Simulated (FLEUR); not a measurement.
# Fixed-spin-moment curve of Ni3Pt with FLEUR, part 2 of 2

Aim: the energy of Ni3Pt as a function of its total spin moment.

FLEUR MaX-R8.1; PBE; all-electron FLAPW, Dirac cores, scalar-relativistic bands.

So far, magnetization (μB): step 2 (the free run) 2.42; step 4 (with continued, fixed moment 2.637 μB a cell) 2.64.

## 5. Moment fixed at 2.11 μB

inp.xml

```
<?xml version="1.0" encoding="UTF-8" standalone="no"?>
<fleurInput fleurInputVersion="0.39">
   <comment>
      Ni3Pt
   </comment>
   <calculationSetup>
      <cutoffs Kmax="3.6" Gmax="10.8" GmaxXC="10.8" numbands="0"/>
      <scfLoop itmax="120" minDistance="0.00002" maxIterBroyd="15" imix="Anderson" alpha="0.05" precondParam="0.0" spinf="2.0" sdNocoIR="T"/>
      <coreElectrons ctail="T" frcor="F" kcrel="0" coretail_lmax="0"/>
      <xcFunctional name="pbe" relativisticCorrections="F"/>
      <magnetism jspins="2" fixed_moment="2.11"/>
      <soc l_soc="F" theta="0.0" phi="0.0" spav="F"/>
      <expertModes spex="0" secvar="F"/>
      <geometryOptimization l_f="F" forcealpha="1.0" forcemix="BFGS" epsdisp="0.00001" epsforce="0.00001"/>
      <ldaU l_linMix="F" mixParam="0.05" spinf="1.0"/>
   </calculationSetup>
   <cell>
      <bzIntegration valenceElectrons="70.0" mode="hist" fermiSmearingEnergy="0.00183747">
         <kPointListSelection listName="default-1"/>
         <xi:include xmlns:xi="http://www.w3.org/2001/XInclude" href="kpts.xml"> </xi:include>
      </bzIntegration>
      <xi:include xmlns:xi="http://www.w3.org/2001/XInclude" href="sym.xml"> </xi:include>
      <bulkLattice scale="1.0">
         <bravaisMatrix>
            <row-1>    6.8494385534205611     0.0000000000000000     0.0000000000000000</row-1>
            <row-2>    0.0000000000000000     6.8494385534205611     0.0000000000000000</row-2>
            <row-3>    0.0000000000000000     0.0000000000000000     6.8494385534205611</row-3>
         </bravaisMatrix>
      </bulkLattice>
   </cell>
   <atomSpecies>
      <species name="Nickel (Ni1.000" element="Ni" atomicNumber="28">
         <mtSphere radius="2.36" gridPoints="781" logIncrement="0.016"/>
         <atomicCutoffs lmax="8" lnonsphr="6"/>
         <electronConfig flipSpins="F">
            <coreConfig>(1s1/2) (2s1/2) (2p1/2) (2p3/2)</coreConfig>
            <valenceConfig>(3s1/2) (3p1/2) (3p3/2) (4s1/2) (3d3/2) (3d5/2)</valenceConfig>
            <stateOccupation state="(3d3/2)" spinUp="1.6" spinDown="1.6"/>
            <stateOccupation state="(3d5/2)" spinUp="2.9" spinDown="1.9"/>
         </electronConfig>
         <energyParameters s="4" p="4" d="3" f="4"/>
         <lo type="SCLO" l="0" n="3" eDeriv="0"/>
         <lo type="SCLO" l="1" n="3" eDeriv="0"/>
      </species>
      <species name="Platinum (Pt)" element="Pt" atomicNumber="78">
         <mtSphere radius="2.36" gridPoints="781" logIncrement="0.017"/>
         <atomicCutoffs lmax="8" lnonsphr="6"/>
         <electronConfig flipSpins="F">
            <coreConfig>(1s1/2) (2s1/2) (2p1/2) (2p3/2) (3s1/2) (3p1/2) (3p3/2) (4s1/2) (3d3/2) (3d5/2) (4p1/2) (4p3/2) (5s1/2) (4d3/2) (4d5/2) (4f5/2) (4f7/2)</coreConfig>
            <valenceConfig>(5p1/2) (5p3/2) (6s1/2) (5d3/2) (5d5/2)</valenceConfig>
            <stateOccupation state="(6s1/2)" spinUp="0.500000" spinDown="0.500000"/>
            <stateOccupation state="(5d3/2)" spinUp="1.800000" spinDown="1.800000"/>
            <stateOccupation state="(5d5/2)" spinUp="2.700000" spinDown="2.700000"/>
         </electronConfig>
         <energyParameters s="6" p="6" d="5" f="5"/>
         <lo type="SCLO" l="1" n="5" eDeriv="0"/>
      </species>
   </atomSpecies>
   <atomGroups>
      <atomGroup species="Nickel (Ni1.000">
         <relPos label="                   1">1.000/2.000 .0000000000 1.000/2.000</relPos>
         <relPos label="                   2">.0000000000 1.000/2.000 1.000/2.000</relPos>
         <relPos label="                   3">1.000/2.000 1.000/2.000 .0000000000</relPos>
         <force calculate="T" relaxXYZ="TTT"/>
      </atomGroup>
      <atomGroup species="Platinum (Pt)">
         <relPos label="                   4">.0000000000 .0000000000 .0000000000</relPos>
         <force calculate="T" relaxXYZ="TTT"/>
      </atomGroup>
   </atomGroups>
   <output dos="F" band="F" slice="F">
      <bandDOS minEnergy="-.5*Htr" maxEnergy="0.5*Htr" sigma="0.015" storeEVData="T"/>
      <plotting iplot="0" polar="F">
         <plot TwoD="T" vec1="  1.0  0.0  0.0" vec2="  0.0  1.0  0.0" vec3="  0.0  0.0  1.0" zero="  0.0  0.0  0.0" file="plot"/>
      </plotting>
      <moessbauerParams electricFieldGradient="F" isomerShift="F" coreHyperfine="F" valenceHyperfine="F"/>
   </output>
</fleurInput>
```

Run with:

```bash
$ OMP_NUM_THREADS=1 mpirun -n 4 fleur_MPI > fleur.log
```

Output:

```text
[banner, memory and clock lines left out]
Welcome to FLEUR        (www.flapw.de)
      MaX-Release 8.1          (www.max-centre.eu)

 ========== k-point set info ==========
 Selected k-point list: default-1
 k-point list type: mesh
 10 x 10 x 10
 Number of k points: 56

 [... set-up left out ...]
 Iteration:     1   Distance:       2.97641767 me/bohr^3
 Iteration:     2   Distance:       2.82062405 me/bohr^3
 Iteration:     3   Distance:       1.90298107 me/bohr^3
 Iteration:     4   Distance:       0.34767098 me/bohr^3
 Iteration:     5   Distance:       0.29334908 me/bohr^3
[...]
<sumOfEigenvalues value="   -13942.5638487187">
               <coreElectrons value="-13889.1994373263"/>
               <valenceElectrons value="-53.3644113924"/>
            </sumOfEigenvalues>
         [... left out ...]
            <freeEnergy value="-23009.2323200875"/>
            <extrapolationTo0K value="-23009.2311940207"/>
         </totalEnergy>
         <densityConvergence units="me/bohr^3">
            <chargeDensity spin="1" distance="0.0000032155"/>
            <chargeDensity spin="2" distance="0.0000043388"/>
            <overallChargeDensity distance="0.0000068407"/>
            <spinDensity distance="0.0000033961"/>
         </densityConvergence>
      </iteration>
```

Elapsed: 45 s, on 4 MPI ranks of Arm Neoverse N1, shared host; peak memory 0.22 GiB; 3 min of CPU time.

Read from the output:

| Item | Value |
| --- | --- |
| magnetization | 2.11 μB |

Its energy lies +9.2 meV a cell from the free run's.

## 6. Moment fixed at 3.164 μB

inp.xml, as its differences from that of step 5:

```diff
@@ -10,3 +10,3 @@
       <xcFunctional name="pbe" relativisticCorrections="F"/>
-      <magnetism jspins="2" fixed_moment="2.11"/>
+      <magnetism jspins="2" fixed_moment="3.164"/>
       <soc l_soc="F" theta="0.0" phi="0.0" spav="F"/>
```

Output:

```text
[banner, memory and clock lines left out]
Welcome to FLEUR        (www.flapw.de)
      MaX-Release 8.1          (www.max-centre.eu)

 ========== k-point set info ==========
 Selected k-point list: default-1
 k-point list type: mesh
 10 x 10 x 10
 Number of k points: 56

 [... set-up left out ...]
 Iteration:     1   Distance:       6.93699160 me/bohr^3
 Iteration:     2   Distance:       6.55811562 me/bohr^3
 Iteration:     3   Distance:       3.81962324 me/bohr^3
 Iteration:     4   Distance:       0.58778019 me/bohr^3
 Iteration:     5   Distance:       0.62549433 me/bohr^3
[...]
<sumOfEigenvalues value="   -13942.6571429258">
               <coreElectrons value="-13889.1460281787"/>
               <valenceElectrons value="-53.5111147471"/>
            </sumOfEigenvalues>
         [... left out ...]
            <freeEnergy value="-23009.2297972355"/>
            <extrapolationTo0K value="-23009.2289341755"/>
         </totalEnergy>
         <densityConvergence units="me/bohr^3">
            <chargeDensity spin="1" distance="0.0000098338"/>
            <chargeDensity spin="2" distance="0.0000097031"/>
            <overallChargeDensity distance="0.0000097735"/>
            <spinDensity distance="0.0000169170"/>
         </densityConvergence>
      </iteration>
```

Wall time 47 s (4 MPI ranks); peak memory 0.22 GiB.

This step gave:

| Item | Value |
| --- | --- |
| magnetization | 3.164 μB |

Its energy lies +77.8 meV a cell from the free run's.

## 7. The curve

The other moments were run in the same way.

Energy over the lowest against total spin moment:

```csv
total spin moment (μB a cell),energy over the lowest (meV a cell)
0.00,105
0.53,96.1
1.05,71.2
1.58,38.7
2.11,9.20
2.42,0
2.64,3.74
3.16,77.8
3.69,259
4.22,602
```

Moment, largest sphere moment against total spin moment:

```csv
total spin moment (μB a cell),"moment, largest sphere moment (μB)"
0.00,0
0.53,0.164
1.05,0.324
1.58,0.482
2.11,0.633
2.42,0.717
2.64,0.776
3.16,0.922
3.69,1.06
4.22,1.17
```

## 8. Outcome

| Quantity | Value |
| --- | --- |
| moment of the free run | 2.42 μB a cell |
| moment of the lowest point | 2.42 μB a cell |
| energy of the spinless run | 105 meV a cell over the lowest |

The lowest point lies 105 meV a cell under the spinless run, in free energy at a smearing of 0.05 eV. The point at zero is the spinless run. Opposed orders, which also have no total moment, were not run.

[Logs and program files are shortened in this print: banners, set-up blocks, solver, clock and traceback lines can be left out without a mark of their own.]

[Logs are printed without paths, hosts, clocks, repeated set-up lines and the standing remarks that a program may print on its own settings, such as how far it seeks lower states.]

[Hosts, paths, dates, database ids (printed as entryN), source tags and the programs' standing remarks are cut or masked in the printed files.]

[Where a cell is said to come from a database of computed structures, the database is the Materials Project.]
